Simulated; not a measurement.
# MnS (Rambergite) in P6_3mc, not its usual structure: parallel and opposed starts

Aim: find out whether MnS (Rambergite) in P6_3mc, not its usual structure carries moments, and which collinear order costs least.

Main program and level: unnamed code; PBEsol with U = 4 eV on Mn d; plane-wave spin-polarised DFT, collinear, default PAW files, self-consistent single point.

This is a report of a sequence of runs, with most program output left out.

The database entry behind the starting cell differs from later determinations by our own check (about 0.3 % short against later determinations), so it need not match the best structure at ambient conditions.

In doubt: warnings of the run leave room for a lower electronic state (step 2), so energies may not be the lowest and differences between runs may mislead.

## (1) Set-up

It takes space group P6_3mc (No. 186, hexagonal). Conventional cell: a = 3.976 Å, b = 3.976 Å, c = 6.432 Å, α = 90.00°, β = 90.00°, γ = 120.00°. Nearest to Mn lie 4 S at 2.41 to 2.48 Å. Nearest to S lie 4 Mn at 2.41 to 2.48 Å. Farther neighbours and most contacts between anions are not listed.

## (2) Start 1: ferro ++

The first start has every moment pointing the same way.

Input file input.yaml:

```yaml
crystal:
  lattice:
    - [3.976, 0.0, 0.0]
    - [-1.988, 3.4433170054, 0.0]
    - [0.0, 0.0, 6.432]
  atoms:
    - { symbol: Mn, position: [0.3333333333, 0.6666666667, 0.0], spin: 4.5 }
    - { symbol: Mn, position: [0.6666666667, 0.3333333333, 0.5], spin: 4.5 }
    - { symbol: S, position: [0.3333333333, 0.6666666667, 0.385] }
    - { symbol: S, position: [0.6666666667, 0.3333333333, 0.885] }
magnetization:
  spin_polarized: true
kpoints:
  mp_grid: { grid: [10, 10, 6] }
hamiltonian:
  xc: pbesol
  hubbard:
    sites: [{ species: Mn, l: d, u_eff: 4.0 }]
    projectors: ortho-atomic
scf:
  occupations: { method: fermi_dirac, width: 0.1 }
checkpoint:
  write: ground.run
  compress: false
  write_wavefunctions: false
  write_every: 100000
```

The run is started by

```sh
$ dft run input.yaml --threads 4 --pin off --max-ram 8192MiB --backend cpu --events-out ev --progress --plain --runs-dir out
```

Elapsed: 9.4 s, on 4 threads of Arm Neoverse V2, shared host; peak memory 0.52 GiB; 34 s of CPU time.

Site moment by atom:

| atom | site moment (μB) |
| --- | --- |
| Mn1 | 4.34 |
| Mn2 | 4.34 |
| S3 | 0.05 |
| S4 | 0.05 |

The run ends ferromagnetic, with moments up to 4.34 μB.

## (3) Run 2 (antiferro +−)

Opposed moments come next; the k mesh has the same density, so that energies compare.

The shells start from the occupation matrices of the lowest run so far, in the hope that the orders share one orbital state.

Input file input.yaml:

```yaml
crystal:
  lattice:
    - [3.976, 0.0, 0.0]
    - [-1.988, 3.4433170054, 0.0]
    - [0.0, 0.0, 6.432]
  atoms:
    - { symbol: Mn, position: [0.3333333333, 0.6666666667, 0.0], spin: 4.5 }
    - { symbol: Mn, position: [0.6666666667, 0.3333333333, 0.5], spin: -4.5 }
    - { symbol: S, position: [0.3333333333, 0.6666666667, 0.385] }
    - { symbol: S, position: [0.6666666667, 0.3333333333, 0.885] }
magnetization:
  spin_polarized: true
kpoints:
  mp_grid: { grid: [10, 10, 6] }
hamiltonian:
  xc: pbesol
  hubbard:
    occupation_matrices:
      a0_more:
        matrix:
          - [0.9932, 0.0, 0.0, 0.0, 0.0]
          - [0.0, 0.9954, 0.0, 0.0, 0.0017]
          - [0.0, 0.0, 0.9954, 0.0017, 0.0]
          - [0.0, 0.0, 0.0017, 0.9936, 0.0]
          - [0.0, 0.0017, 0.0, 0.0, 0.9936]
      a0_less:
        matrix:
          - [0.0788, 0.0, 0.0, 0.0, 0.0]
          - [0.0, 0.0401, 0.0, 0.0, -0.0231]
          - [0.0, 0.0, 0.0401, -0.0231, 0.0]
          - [0.0, 0.0, -0.0231, 0.0648, 0.0]
          - [0.0, -0.0231, 0.0, 0.0, 0.0648]
      a1_more:
        matrix:
          - [0.9932, 0.0, 0.0, 0.0, 0.0]
          - [0.0, 0.9954, 0.0, 0.0, -0.0017]
          - [0.0, 0.0, 0.9954, -0.0017, 0.0]
          - [0.0, 0.0, -0.0017, 0.9936, 0.0]
          - [0.0, -0.0017, 0.0, 0.0, 0.9936]
      a1_less:
        matrix:
          - [0.0788, 0.0, 0.0, 0.0, 0.0]
          - [0.0, 0.0401, 0.0, 0.0, 0.0231]
          - [0.0, 0.0, 0.0401, 0.0231, 0.0]
          - [0.0, 0.0, 0.0231, 0.0648, 0.0]
          - [0.0, 0.0231, 0.0, 0.0, 0.0648]
    sites:
      - { site: 0, l: d, u_eff: 4.0, starting_ns: [{ spin: up, occupation_matrix: a0_more }, { spin: down, occupation_matrix: a0_less }] }
      - { site: 1, l: d, u_eff: 4.0, starting_ns: [{ spin: up, occupation_matrix: a1_less }, { spin: down, occupation_matrix: a1_more }] }
    projectors: ortho-atomic
scf:
  occupations: { method: fermi_dirac, width: 0.1 }
  lower_state_search: "off"
checkpoint:
  write: ground.run
  compress: false
  write_wavefunctions: false
  write_every: 100000
```

The job ended after 11 s (4 threads; peak memory 0.6 GiB).

Site moment by atom:

| atom | site moment (μB) |
| --- | --- |
| Mn1 | 4.29 |
| Mn2 | -4.29 |
| S3 | -0.02 |
| S4 | 0.02 |

The run ends antiferromagnetic, with moments up to 4.29 μB, 26.7 meV an atom below the first run in free energy.

## (4) Run 3 (antiferro q=(0,1/2,0) +−−+)

Wavevectors q are in fractions of the reciprocal vectors of the first cell as typed.

To compare like with like, the orbital state of the lowest run so far is carried over.

This order needs a doubled cell of 8 atoms.

Input file input.yaml:

```yaml
crystal:
  lattice:
    - [3.976, 0.0, 0.0]
    - [-3.976, 6.8866340108, 0.0]
    - [0.0, 0.0, 6.432]
  atoms:
    - { symbol: Mn, position: [0.3333333333, 0.3333333334, 0.0], spin: 4.5 }
    - { symbol: Mn, position: [0.3333333333, 0.8333333333, 0.0], spin: -4.5 }
    - { symbol: Mn, position: [0.6666666667, 0.1666666666, 0.5], spin: -4.5 }
    - { symbol: Mn, position: [0.6666666667, 0.6666666666, 0.5], spin: 4.5 }
    - { symbol: S, position: [0.3333333333, 0.3333333334, 0.385] }
    - { symbol: S, position: [0.3333333333, 0.8333333333, 0.385] }
    - { symbol: S, position: [0.6666666667, 0.1666666666, 0.885] }
    - { symbol: S, position: [0.6666666667, 0.6666666666, 0.885] }
magnetization:
  spin_polarized: true
kpoints:
  mp_grid: { grid: [10, 5, 6] }
hamiltonian:
  xc: pbesol
  hubbard:
    occupation_matrices:
      a0_more:
        matrix:
          - [0.991, 0.0, 0.0, 0.0, 0.0]
          - [0.0, 0.9947, 0.0, 0.0, 0.0018]
          - [0.0, 0.0, 0.9947, 0.0018, 0.0]
          - [0.0, 0.0, 0.0018, 0.9929, 0.0]
          - [0.0, 0.0018, 0.0, 0.0, 0.9929]
      a0_less:
        matrix:
          - [0.0901, 0.0, 0.0, 0.0, 0.0]
          - [0.0, 0.0462, 0.0, 0.0, -0.0236]
          - [0.0, 0.0, 0.0462, -0.0236, 0.0]
          - [0.0, 0.0, -0.0236, 0.0681, 0.0]
          - [0.0, -0.0236, 0.0, 0.0, 0.0681]
      a1_more:
        matrix:
          - [0.991, 0.0, 0.0, 0.0, 0.0]
          - [0.0, 0.9947, 0.0, 0.0, -0.0018]
          - [0.0, 0.0, 0.9947, -0.0018, 0.0]
          - [0.0, 0.0, -0.0018, 0.9929, 0.0]
          - [0.0, -0.0018, 0.0, 0.0, 0.9929]
      a1_less:
        matrix:
          - [0.0901, 0.0, 0.0, 0.0, 0.0]
          - [0.0, 0.0462, 0.0, 0.0, 0.0236]
          - [0.0, 0.0, 0.0462, 0.0236, 0.0]
          - [0.0, 0.0, 0.0236, 0.0681, 0.0]
          - [0.0, 0.0236, 0.0, 0.0, 0.0681]
    sites:
      - { site: 0, l: d, u_eff: 4.0, starting_ns: [{ spin: up, occupation_matrix: a0_more }, { spin: down, occupation_matrix: a0_less }] }
      - { site: 1, l: d, u_eff: 4.0, starting_ns: [{ spin: up, occupation_matrix: a0_less }, { spin: down, occupation_matrix: a0_more }] }
      - { site: 2, l: d, u_eff: 4.0, starting_ns: [{ spin: up, occupation_matrix: a1_less }, { spin: down, occupation_matrix: a1_more }] }
      - { site: 3, l: d, u_eff: 4.0, starting_ns: [{ spin: up, occupation_matrix: a1_more }, { spin: down, occupation_matrix: a1_less }] }
    projectors: ortho-atomic
scf:
  occupations: { method: fermi_dirac, width: 0.1 }
  lower_state_search: "off"
checkpoint:
  write: ground.run
  compress: false
  write_wavefunctions: false
  write_every: 100000
```

Run time: 46 s. Hardware: 4 threads; peak memory 1.5 GiB; 3.1 min of CPU time.

Site moment by atom:

| atom | site moment (μB) |
| --- | --- |
| Mn1 | 4.27 |
| Mn2 | -4.27 |
| Mn3 | -4.27 |
| Mn4 | 4.27 |
| S5 | 0.00 |
| S6 | 0.00 |
| S7 | 0.00 |
| S8 | 0.00 |

The run ends antiferromagnetic, with moments up to 4.27 μB, 43.8 meV an atom below the first run in free energy.

## (5) Order 4, typed as antiferro q=(0,1/2,1/2) +−+−

The density is converged from the given moments; the state reached depends on that start.

To compare like with like, the orbital state of the lowest run so far is carried over.

This order needs a doubled cell of 8 atoms.

This run holds the same structure in another cell (c 6.432 → 7.562 Å, α 90.0 → 58.3°, β 90.0 → 105.2°).

Input file input.yaml:

```yaml
crystal:
  lattice:
    - [3.976, 0.0, 0.0]
    - [-3.976, 6.8866340108, 0.0]
    - [-1.988, 3.4433170054, 6.432]
  atoms:
    - { symbol: Mn, position: [0.3333333333, 0.3333333334, 0.0], spin: 4.5 }
    - { symbol: Mn, position: [0.3333333333, 0.8333333333, 0.0], spin: -4.5 }
    - { symbol: Mn, position: [0.6666666667, 0.9166666666, 0.5], spin: 4.5 }
    - { symbol: Mn, position: [0.6666666667, 0.4166666666, 0.5], spin: -4.5 }
    - { symbol: S, position: [0.3333333333, 0.1408333333, 0.385] }
    - { symbol: S, position: [0.3333333333, 0.6408333333, 0.385] }
    - { symbol: S, position: [0.6666666667, 0.7241666666, 0.885] }
    - { symbol: S, position: [0.6666666667, 0.2241666666, 0.885] }
magnetization:
  spin_polarized: true
kpoints:
  mp_grid: { grid: [10, 5, 10] }
hamiltonian:
  xc: pbesol
  hubbard:
    occupation_matrices:
      a0_more:
        matrix:
          - [0.9913, 0.0, 0.0002, 0.0002, 0.0]
          - [0.0, 0.9944, 0.0, 0.0, 0.0022]
          - [0.0002, 0.0, 0.9941, 0.0028, 0.0]
          - [0.0002, 0.0, 0.0028, 0.9912, 0.0]
          - [0.0, 0.0022, 0.0, 0.0, 0.992]
      a0_less:
        matrix:
          - [0.0882, 0.0, -0.0009, -0.0014, 0.0]
          - [0.0, 0.0485, 0.0, 0.0, -0.0238]
          - [-0.0009, 0.0, 0.0477, -0.0279, 0.0]
          - [-0.0014, 0.0, -0.0279, 0.0771, 0.0]
          - [0.0, -0.0238, 0.0, 0.0, 0.0746]
      a1_more:
        matrix:
          - [0.9913, 0.0, -0.0002, 0.0002, 0.0]
          - [0.0, 0.9944, 0.0, 0.0, -0.0022]
          - [-0.0002, 0.0, 0.9941, -0.0028, 0.0]
          - [0.0002, 0.0, -0.0028, 0.9912, 0.0]
          - [0.0, -0.0022, 0.0, 0.0, 0.992]
      a1_less:
        matrix:
          - [0.0882, 0.0, 0.0009, -0.0014, 0.0]
          - [0.0, 0.0485, 0.0, 0.0, 0.0238]
          - [0.0009, 0.0, 0.0477, 0.0279, 0.0]
          - [-0.0014, 0.0, 0.0279, 0.0771, 0.0]
          - [0.0, 0.0238, 0.0, 0.0, 0.0746]
    sites:
      - { site: 0, l: d, u_eff: 4.0, starting_ns: [{ spin: up, occupation_matrix: a0_more }, { spin: down, occupation_matrix: a0_less }] }
      - { site: 1, l: d, u_eff: 4.0, starting_ns: [{ spin: up, occupation_matrix: a0_less }, { spin: down, occupation_matrix: a0_more }] }
      - { site: 2, l: d, u_eff: 4.0, starting_ns: [{ spin: up, occupation_matrix: a1_more }, { spin: down, occupation_matrix: a1_less }] }
      - { site: 3, l: d, u_eff: 4.0, starting_ns: [{ spin: up, occupation_matrix: a1_less }, { spin: down, occupation_matrix: a1_more }] }
    projectors: ortho-atomic
scf:
  occupations: { method: fermi_dirac, width: 0.1 }
  lower_state_search: "off"
checkpoint:
  write: ground.run
  compress: false
  write_wavefunctions: false
  write_every: 100000
```

The job ended after 95 s (4 threads; peak memory 2.5 GiB).

The run ends antiferromagnetic, with moments up to 4.27 μB, 39.7 meV an atom below the first run in free energy.

## (6) Start 5: antiferro q=(0,0,1/2) +−+−

To compare like with like, the orbital state of the lowest run so far is carried over.

The cell is doubled to 8 atoms to hold this order.

This run holds the same structure in another cell (b 7.952 → 3.976 Å, c 7.562 → 12.864 Å, α 58.3 → 90.0°, β 105.2 → 90.0°).

input.yaml, the sections that differ from step 5:

```yaml
crystal:
  lattice:
    - [3.976, 0.0, 0.0]
    - [-1.988, 3.4433170054, 0.0]
    - [0.0, 0.0, 12.864]
  atoms:
    - { symbol: Mn, position: [0.3333333333, 0.6666666667, 0.0], spin: 4.5 }
    - { symbol: Mn, position: [0.3333333333, 0.6666666667, 0.5], spin: -4.5 }
    - { symbol: Mn, position: [0.6666666667, 0.3333333333, 0.25], spin: 4.5 }
    - { symbol: Mn, position: [0.6666666667, 0.3333333333, 0.75], spin: -4.5 }
    - { symbol: S, position: [0.3333333333, 0.6666666667, 0.1925] }
    - { symbol: S, position: [0.3333333333, 0.6666666667, 0.6925] }
    - { symbol: S, position: [0.6666666667, 0.3333333333, 0.4425] }
    - { symbol: S, position: [0.6666666667, 0.3333333333, 0.9425] }
kpoints:
  mp_grid: { grid: [10, 10, 3] }
# magnetization, hamiltonian, scf, checkpoint: as in step 5
```

The job ended after 29 s (4 threads; peak memory 1.5 GiB).

The run ends antiferromagnetic, with moments up to 4.31 μB, 14.8 meV an atom below the first run in free energy.

## (7) Order 6, typed as antiferro q=(0,1/2,0) +−+−

The shells start from the occupation matrices of the lowest run so far, in the hope that the orders share one orbital state.

The cell is doubled to 8 atoms to hold this order.

input.yaml, the sections that differ from step 6:

```yaml
crystal:
  lattice:
    - [3.976, 0.0, 0.0]
    - [-3.976, 6.8866340108, 0.0]
    - [0.0, 0.0, 6.432]
  atoms:
    - { symbol: Mn, position: [0.3333333333, 0.3333333334, 0.0], spin: 4.5 }
    - { symbol: Mn, position: [0.3333333333, 0.8333333333, 0.0], spin: -4.5 }
    - { symbol: Mn, position: [0.6666666667, 0.1666666666, 0.5], spin: 4.5 }
    - { symbol: Mn, position: [0.6666666667, 0.6666666666, 0.5], spin: -4.5 }
    - { symbol: S, position: [0.3333333333, 0.3333333334, 0.385] }
    - { symbol: S, position: [0.3333333333, 0.8333333333, 0.385] }
    - { symbol: S, position: [0.6666666667, 0.1666666666, 0.885] }
    - { symbol: S, position: [0.6666666667, 0.6666666666, 0.885] }
kpoints:
  mp_grid: { grid: [10, 5, 6] }
# magnetization, hamiltonian, scf, checkpoint: as in step 6
```

Elapsed: 48 s, on 4 threads; peak memory 1.5 GiB.

The run ends antiferromagnetic, with moments up to 4.28 μB, 34.9 meV an atom below the first run in free energy.

## (8) Start 7: antiferro +−

An open shell under U can end in several orbital states, so this order is run again from the occupation matrices of the lowest run so far.

Input file input.yaml:

```yaml
crystal:
  lattice:
    - [3.976, 0.0, 0.0]
    - [-1.988, 3.4433170054, 0.0]
    - [0.0, 0.0, 6.432]
  atoms:
    - { symbol: Mn, position: [0.3333333333, 0.6666666667, 0.0], spin: 4.5 }
    - { symbol: Mn, position: [0.6666666667, 0.3333333333, 0.5], spin: -4.5 }
    - { symbol: S, position: [0.3333333333, 0.6666666667, 0.385] }
    - { symbol: S, position: [0.6666666667, 0.3333333333, 0.885] }
magnetization:
  spin_polarized: true
kpoints:
  mp_grid: { grid: [10, 10, 6] }
hamiltonian:
  xc: pbesol
  hubbard:
    occupation_matrices:
      a0_more:
        matrix:
          - [0.9913, 0.0, 0.0002, 0.0002, 0.0]
          - [0.0, 0.9944, 0.0, 0.0, 0.0022]
          - [0.0002, 0.0, 0.9941, 0.0028, 0.0]
          - [0.0002, 0.0, 0.0028, 0.9912, 0.0]
          - [0.0, 0.0022, 0.0, 0.0, 0.992]
      a0_less:
        matrix:
          - [0.0882, 0.0, -0.0009, -0.0014, 0.0]
          - [0.0, 0.0485, 0.0, 0.0, -0.0238]
          - [-0.0009, 0.0, 0.0477, -0.0279, 0.0]
          - [-0.0014, 0.0, -0.0279, 0.0771, 0.0]
          - [0.0, -0.0238, 0.0, 0.0, 0.0746]
      a1_more:
        matrix:
          - [0.9913, 0.0, -0.0002, 0.0002, 0.0]
          - [0.0, 0.9944, 0.0, 0.0, -0.0022]
          - [-0.0002, 0.0, 0.9941, -0.0028, 0.0]
          - [0.0002, 0.0, -0.0028, 0.9912, 0.0]
          - [0.0, -0.0022, 0.0, 0.0, 0.992]
      a1_less:
        matrix:
          - [0.0882, 0.0, 0.0009, -0.0014, 0.0]
          - [0.0, 0.0485, 0.0, 0.0, 0.0238]
          - [0.0009, 0.0, 0.0477, 0.0279, 0.0]
          - [-0.0014, 0.0, 0.0279, 0.0771, 0.0]
          - [0.0, 0.0238, 0.0, 0.0, 0.0746]
    sites:
      - { site: 0, l: d, u_eff: 4.0, starting_ns: [{ spin: up, occupation_matrix: a0_more }, { spin: down, occupation_matrix: a0_less }] }
      - { site: 1, l: d, u_eff: 4.0, starting_ns: [{ spin: up, occupation_matrix: a1_less }, { spin: down, occupation_matrix: a1_more }] }
    projectors: ortho-atomic
scf:
  occupations: { method: fermi_dirac, width: 0.1 }
  lower_state_search: "off"
checkpoint:
  write: ground.run
  compress: false
  write_wavefunctions: false
  write_every: 100000
```

It took 27 s on 4 threads; peak memory 1 GiB.

The run ends antiferromagnetic, with moments up to 4.29 μB, 26.7 meV an atom below the first run in free energy.

It ends on the same state as the earlier run of this order.

## (9) Run 8 (ferro ++)

An open shell under U can end in several orbital states, so this order is run again from the occupation matrices of the lowest run so far.

input.yaml: that of step 8 with these lines changed.

```diff
@@ -7,3 +7,3 @@
     - { symbol: Mn, position: [0.3333333333, 0.6666666667, 0.0], spin: 4.5 }
-    - { symbol: Mn, position: [0.6666666667, 0.3333333333, 0.5], spin: -4.5 }
+    - { symbol: Mn, position: [0.6666666667, 0.3333333333, 0.5], spin: 4.5 }
     - { symbol: S, position: [0.3333333333, 0.6666666667, 0.385] }
@@ -48,3 +48,3 @@
       - { site: 0, l: d, u_eff: 4.0, starting_ns: [{ spin: up, occupation_matrix: a0_more }, { spin: down, occupation_matrix: a0_less }] }
-      - { site: 1, l: d, u_eff: 4.0, starting_ns: [{ spin: up, occupation_matrix: a1_less }, { spin: down, occupation_matrix: a1_more }] }
+      - { site: 1, l: d, u_eff: 4.0, starting_ns: [{ spin: up, occupation_matrix: a1_more }, { spin: down, occupation_matrix: a1_less }] }
     projectors: ortho-atomic
```

Elapsed: 19 s, on 4 threads; peak memory 0.77 GiB.

The run ends ferromagnetic, with moments up to 4.34 μB.

It ends on the same state as the earlier run of this order.

## (10) Energies of the orders

Lowest of the starts tried; no proof of the ground state. Ranking, by row:

| typed order | final state | order kept | energy over the lowest (meV an atom) | energy (meV a magnetic atom) | largest moment (μB) | net moment (μB a cell) | atoms |
| --- | --- | --- | --- | --- | --- | --- | --- |
| antiferro q=(0,1/2,0) +--+ | antiferromagnetic | yes | 0 | 0 | 4.268 | 0 | 8 |
| antiferro q=(0,1/2,1/2) +-+- | antiferromagnetic | yes | 4.087 | 8.173 | 4.275 | 0 | 8 |
| antiferro q=(0,1/2,0) +-+- | antiferromagnetic | yes | 8.893 | 17.79 | 4.282 | 0 | 8 |
| antiferro +- | antiferromagnetic | yes | 17.06 | 34.12 | 4.292 | 0 | 4 |
| antiferro q=(0,0,1/2) +-+- | antiferromagnetic | yes | 28.96 | 57.93 | 4.312 | 0 | 8 |
| ferro ++ | ferromagnetic | yes | 43.76 | 87.53 | 4.336 | 10 | 4 |

## (11) What came out

```yaml
lowest_state_found: antiferromagnetic (typed antiferro q=(0,1/2,0) +−−+)
largest_site_moment_in_that_state: 4.27 μB
net_moment_a_cell_in_that_state: 0 μB
next_state: antiferromagnetic, 8.17 meV a magnetic atom higher
```

Of the runs that finished, the antiferromagnetic state from the start «antiferro q=(0,1/2,0) +−−+» lies lowest, with moments up to 4.27 μB, 8.2 meV a magnetic atom below the next, another antiferromagnetic state. The moments on Mn change by no more than 2 % between the orders, so they keep their size.

What this leaves open: The k meshes of the cells are not all equivalent, which blurs small differences. Only 6 distinct end states were reached, which is no proof of the ground state: further patterns and wavevectors are not in the ranking. The cell is a database entry; whether it is the phase that this substance takes at low temperature was not checked, so the results belong to this structure alone. The program's own search for lower states was off in the run that this rests on.

[Logs and program files are shortened in this print: banners, set-up blocks, solver, clock and traceback lines can be left out without a mark of their own.]

[Logs are printed without paths, hosts, clocks, repeated set-up lines and the standing remarks that a program may print on its own settings, such as how far it seeks lower states.]

[Hosts, paths, dates, database ids (printed as entryN), source tags and the programs' standing remarks are cut or masked in the printed files.]

[Where a cell is said to come from a database of computed structures, the database is the Materials Project.]
